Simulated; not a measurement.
**WSeS (model structure): convergence and level of theory in optics**

Settings are changed, step by step, from a base run on WSeS (model structure). The cell was made here by substitution or stacking, whether or not such a phase is known.

Method: DFT, PBE, plane-wave PAW, default files, scalar-relativistic, independent-particle optical response without local fields.

This is a report of a sequence of runs, with most program output left out.

## Step 1: Set-up

The cell holds 3 atoms: 1 W, 1 Se and 1 S. Cell: a = 3.299 Å, b = 3.299 Å, c = 30.264 Å, α = 90.0°, β = 90.0°, γ = 120.0°. The S of the upper face replaced by Se in a single layer of WS2. Vacuum lies along c. The height across the vacuum is the one that the program set for its solve, not the one typed.

## Step 2: Relaxation

The structure was built or cut out here, so it is relaxed before any spectrum is computed.

This step: DFT, PBE, plane-wave PAW, default files, scalar-relativistic, relaxation.

Input file input.yaml:

```yaml
crystal:
  lattice:
    - [3.2990472, 0.0, 0.0]
    - [-1.6495236, 2.85705868, 0.0]
    - [0.0, 0.0, 19.11892362]
  atoms:
    - { symbol: W, position: [0.66666667, 0.33333333, 0.5] }
    - { symbol: Se, position: [0.0, 0.0, 0.58452647] }
    - { symbol: S, position: [0.0, 0.0, 0.41547353] }
  periodic: [true, true, false]
kpoints:
  mp_grid: { grid: [9, 9, 1] }
scf:
  occupations: { method: fermi_dirac, width: 0.05 }
hamiltonian:
  xc: pbe
  pseudopotentials: { kind: paw }
output:
  forces: true
  stress: true
relax:
  f_tol: 0.02
  max_steps: 50
  cell: {}
```

On the command line:

```bash
> dft run input.yaml --threads 4 --pin off --max-ram 8192MiB --backend cpu --events-out ev --progress --plain --runs-dir out
```

Elapsed: 12 s, on 4 threads of Intel Xeon Platinum 8375C at 2.90GHz (Ice Lake), shared host; peak memory 0.65 GiB; 42 s of CPU time.

With the open boundary the program solves in a cell lengthened to 30.3 Å along the normal; volumes below are of that cell.

Relaxation path:

```csv
step,energy less that of the first step (eV),largest force component (eV/Å),volume (Å³)
1,0.0000,2.4922,285.26
2,-0.0762,1.6429,274.92
3,-0.1278,0.0886,278.02
4,-0.1284,0.0272,277.38
5,-0.1284,0.0081,277.14
6*,-0.1281,0.0080,277.14
```

Relaxation steps marked * repeat the geometry before them on a plane-wave basis chosen anew for their cell, so energy and pressure can jump there.

Forces are held to the 6 operations that the run works with; a distortion that breaks them can't arise in this run.

```csv
cell as run,before,after,change
a (Å),3.299,3.252,-1.4 %
b (Å),3.299,3.252,-1.4 %
```

The atoms that moved most (Å, along periodic axes as changes of fractional coordinates times the final cell, across vacuum about the mean position):

```csv
atom,dx,dy,dz,length
W1,0.000,0.000,-0.059,0.059
Se2,0.000,0.000,0.039,0.039
S3,0.000,0.000,0.020,0.020
```

The relaxed structure:

```
W Se S
1.0
     3.25175    0.00000    0.00000
    -1.62587    2.81609    0.00000
     0.00000    0.00000   30.26422
W Se S
1 1 1
Direct
  0.66667 0.33333 0.31393
  0.00000 0.00000 0.37054
  0.00000 0.00000 0.26313
```

The relaxation ends with a largest force component of 0.0080 eV/Å.

## Step 3: Spectrum

With the density converged, the vertical transitions are summed over the zone.

This step: DFT, PBE, plane-wave PAW, default files, scalar-relativistic, independent-particle optical response without local fields.

Input file input.yaml:

```yaml
crystal:
  lattice:
    - [3.2517451307, 0.0, 0.0]
    - [-1.6258725654, 2.8160938898, 0.0]
    - [0.0, 0.0, 30.2642204952]
  atoms:
    - { symbol: W, position: [0.6666666667, 0.3333333333, 0.3139329017] }
    - { symbol: Se, position: [0.0, 0.0, 0.3705404012] }
    - { symbol: S, position: [0.0, 0.0, 0.2631270305] }
  periodic: [true, true, false]
kpoints:
  mp_grid: { grid: [9, 9, 1] }
scf:
  occupations: { method: fixed }
hamiltonian:
  xc: pbe
  pseudopotentials: { kind: paw }
output:
  optics:
    e_range: [0, 20]
    de: 0.05
    sigma: 0.15
    nscf_kmesh: { grid: [18, 18, 1] }
    bands: { spectra_wanted_up_to: 20 }
```

Elapsed: 56 s, on 4 threads; peak memory 1.7 GiB; 3.6 min of CPU time.

Read-outs, printed or worked out from the files:

| Property | Result |
| --- | --- |
| static polarisability along x | 7.150 Å |
| onset (0.5 % absorbance, or the direct gap if higher) | 1.700 eV |
| strongest absorbance peak | 4.035 eV |
| peak absorbance | 19.90 % |
| least direct gap on the mesh | 1.700 eV |
| bands summed | 101 |
| spectra valid up to | 27.84 eV |
| program's estimate of the k-sum error in Im epsilon | 0.07 % |
| electrons in the f-sum | 23.48 |

The absorbance of the free sheet, E ∥ x or y has structure finer than the step of the table below, so its rows give means over 0.5 eV, whole bins alone (the curve runs from 0 to 20 eV). Peaks (eV: height): 3.05: 18.8, 4.05: 19.9, 5.35: 17.4, 6.40: 17.9, 7.00: 16.6, 8.20: 11.0, 10.85: 14.7.

The absorbance of the free sheet, E ∥ x or y by photon energy; means over each step:

photon energy (eV), absorbance of the free sheet, E ∥ x or y (%) and a bar:
```
      1.0        0.0 
      1.5        0.6 #
      2.0        4.2 #######
      2.5       11.8 ###################
      3.0       17.3 ############################
      3.5       15.1 #########################
      4.0       18.3 ##############################
      4.5       16.5 ###########################
      5.0       14.0 #######################
      5.5       16.5 ###########################
      6.0       15.2 #########################
      6.5       16.2 ###########################
      7.0       14.7 ########################
      7.5        8.9 ###############
      8.0       10.4 #################
      8.5        9.2 ###############
      9.0        9.9 ################
      9.5       11.5 ###################
     10.0       12.2 ####################
     10.5       13.2 ######################
     11.0       13.8 #######################
     11.5       11.7 ###################
     12.0       10.5 #################
     12.5       10.8 ##################
     13.0        9.5 ################
     13.5        7.8 #############
     14.0        7.8 #############
     14.5        7.4 ############
     15.0        6.3 ##########
     15.5        6.2 ##########
     16.0        5.6 #########
     16.5        4.6 ########
     17.0        4.6 ########
     17.5        3.7 ######
     18.0        3.1 #####
     18.5        2.4 ####
     19.0        2.1 ####
     19.5        2.1 ###
```

## Step 4: Spin-orbit coupling

Does spin-orbit coupling matter here? It needs spinor wave functions, so it costs several times more.

This step: DFT, PBE, plane-wave PAW, default files, with spin-orbit coupling, independent-particle optical response without local fields.

input.yaml, as its differences from that of step 3:

```diff
@@ -16,3 +16,6 @@
   xc: pbe
-  pseudopotentials: { kind: paw }
+  pseudopotentials: { kind: paw_fr }
+magnetization:
+  noncollinear: true
+  spin_orbit: true
 output:
```

Elapsed: 6.9 min, on 4 threads; peak memory 3.7 GiB.

Read-outs, printed or worked out from the files:

* static polarisability along x: 7.243 Å
* onset (0.5 % absorbance, or the direct gap if higher): 1.431 eV
* strongest absorbance peak: 3.923 eV
* peak absorbance: 18.08 %
* least direct gap on the mesh: 1.431 eV
* bands summed: 202
* spectra valid up to: 27.80 eV
* program's estimate of the k-sum error in Im epsilon: 0.04 %
* electrons in the f-sum: 23.47

The absorbance of the free sheet has structure finer than the step of the table below, so its rows give means over 1 eV, whole bins alone (the curve runs from 0 to 20 eV). Peaks (eV: height): base run 3.0: 18.8, 4.0: 19.9, 5.3: 17.4, 6.4: 17.9, 7.0: 16.6, 8.2: 11.0, 10.8: 14.7; spin-orbit coupling 3.1: 17.7, 3.9: 18.0, 5.4: 17.1, 8.1: 11.2, 10.8: 14.1.

The runs together. Table of absorbance of the free sheet by photon energy; means over each step:

```csv
photon energy (eV),base run (%),spin-orbit coupling (%)
1,0.00536,0.137
2,4.32,5.38
3,16.6,15.5
4,17.0,16.2
5,15.2,15.6
6,15.9,15.6
7,13.3,13.6
8,10.0,10.2
9,9.97,10.1
10,12.2,12.4
11,13.3,13.1
12,10.7,10.7
13,9.53,9.50
14,7.81,7.77
15,6.36,6.49
16,5.56,5.52
17,4.38,4.40
18,3.08,3.10
19,2.22,2.24
```

The static polarisability goes from 7.15 to 7.24 Å, the least direct gap goes from 1.70 to 1.43 eV, the onset goes from 1.70 to 1.43 eV and the strongest peak goes from 4.04 to 3.92 eV, at 7.4 times the base run's time.

## Step 5: Coarser mesh, 9×9×1

The spectrum is a sum over the zone, so the mesh is the first thing to converge.

This step: DFT, PBE, plane-wave PAW, default files, scalar-relativistic, independent-particle optical response without local fields.

input.yaml, the sections that differ from step 4:

```yaml
hamiltonian:
  xc: pbe
  pseudopotentials: { kind: paw }
output:
  optics:
    e_range: [0, 20]
    de: 0.05
    sigma: 0.15
    nscf_kmesh: { grid: [9, 9, 1] }
    bands: { spectra_wanted_up_to: 20 }
# crystal, kpoints, scf: as in step 4
# magnetization: removed
```

Elapsed: 24 s, on 4 threads; peak memory 1.3 GiB; 93 s of CPU time.

This step gave:

- static polarisability along x: 7.150 Å
- onset (0.5 % absorbance, or the direct gap if higher): 1.700 eV
- strongest absorbance peak: 4.035 eV
- peak absorbance: 19.90 %
- least direct gap on the mesh: 1.700 eV
- bands summed: 101
- spectra valid up to: 27.84 eV
- program's estimate of the k-sum error in Im epsilon: 0.07 %
- electrons in the f-sum: 23.48

The absorbance of the free sheet has structure finer than the step of the table below, so its rows give means over 0.5 eV, whole bins alone (the curve runs from 0 to 20 eV). Peaks (eV: height): base run 3.05: 18.8, 4.05: 19.9, 5.35: 17.4, 6.40: 17.9, 7.00: 16.6, 8.20: 11.0, 10.85: 14.7; coarser mesh, 9×9×1 3.05: 18.8, 4.05: 19.9, 5.35: 17.4, 6.40: 17.9, 7.00: 16.6, 8.20: 11.0, 10.85: 14.7.

The runs together. Table of absorbance of the free sheet by photon energy; means over each step:

```csv
photon energy (eV),base run (%),"coarser mesh, 9×9×1 (%)"
1.0,0,0
1.5,0.627,0.627
2.0,4.16,4.16
2.5,11.8,11.8
3.0,17.3,17.3
3.5,15.1,15.1
4.0,18.3,18.3
4.5,16.5,16.5
5.0,14.0,14.0
5.5,16.5,16.5
6.0,15.2,15.2
6.5,16.2,16.2
7.0,14.7,14.7
7.5,8.88,8.88
8.0,10.4,10.4
8.5,9.20,9.20
9.0,9.94,9.94
9.5,11.5,11.5
10.0,12.2,12.2
10.5,13.2,13.2
11.0,13.8,13.8
11.5,11.7,11.7
12.0,10.5,10.5
12.5,10.8,10.8
13.0,9.45,9.45
13.5,7.84,7.84
14.0,7.83,7.83
14.5,7.36,7.36
15.0,6.28,6.28
15.5,6.19,6.19
16.0,5.56,5.56
16.5,4.64,4.64
17.0,4.57,4.57
17.5,3.73,3.73
18.0,3.14,3.13
18.5,2.43,2.43
19.0,2.15,2.15
19.5,2.12,2.12
```

The static polarisability stays at 7.15 Å, the least direct gap stays at 1.70 eV, the onset stays at 1.70 eV and the strongest peak stays at 4.04 eV, in 44 % of the base run's time.

## Step 6: Cost and result

Times are for 4 threads of Intel Xeon Platinum 8375C at 2.90GHz (Ice Lake), shared host. Results by setting:

```csv
no.,run,"onset (0.5 % absorbance, or the direct gap if higher) (eV)",static polarisability along x (Å),strongest absorbance peak (eV),time,memory (GiB)
1,spectrum,1.700,7.150,4.035,56 s,1.7
2,spin-orbit coupling,1.431,7.243,3.923,6.9 min,3.7
3,"coarser mesh, 9×9×1",1.700,7.150,4.035,24 s,1.3
```

## Step 7: Results

```
static polarisability along x                         : 7.15 Å
onset (0.5 % absorbance, or the direct gap if higher) : 1.70 eV
strongest absorbance peak                             : 4.04 eV
peak absorbance                                       : 19.9 %
```

The static polarisability moves most in “spin-orbit coupling” (+1 %). It changes by under 1 % in “coarser mesh, 9×9×1”. Lines 0.15 eV wide carry a tail of absorption under the direct gap, past the threshold already at 1.57 eV. Across the runs of step 6 the onset (0.5 % absorbance, or the direct gap if higher) runs from 1.43 eV (spin-orbit coupling) to 1.70 eV (spectrum), while the wall time spans a factor of 17. Excitons and phonon-assisted transitions are missing, and so are local fields; PBE gaps are as a rule too small, which pulls the onset down and the polarisability up. In the base run ε includes the program's bounded estimate of what the bands above those summed add. Spin-orbit coupling is left out of the base run although heavy atoms are present. In the base run the cell is 30.3 Å high, and the in-plane polarisability is (ε − 1) times that height over 4π; a run in another cell uses its own height.

[Logs are printed without paths, hosts, clocks, repeated set-up lines and the standing remarks that a program may print on its own settings, such as how far it seeks lower states.]

[Hosts, paths, dates, database ids (printed as entryN), source tags and the programs' standing remarks are cut or masked in the printed files.]
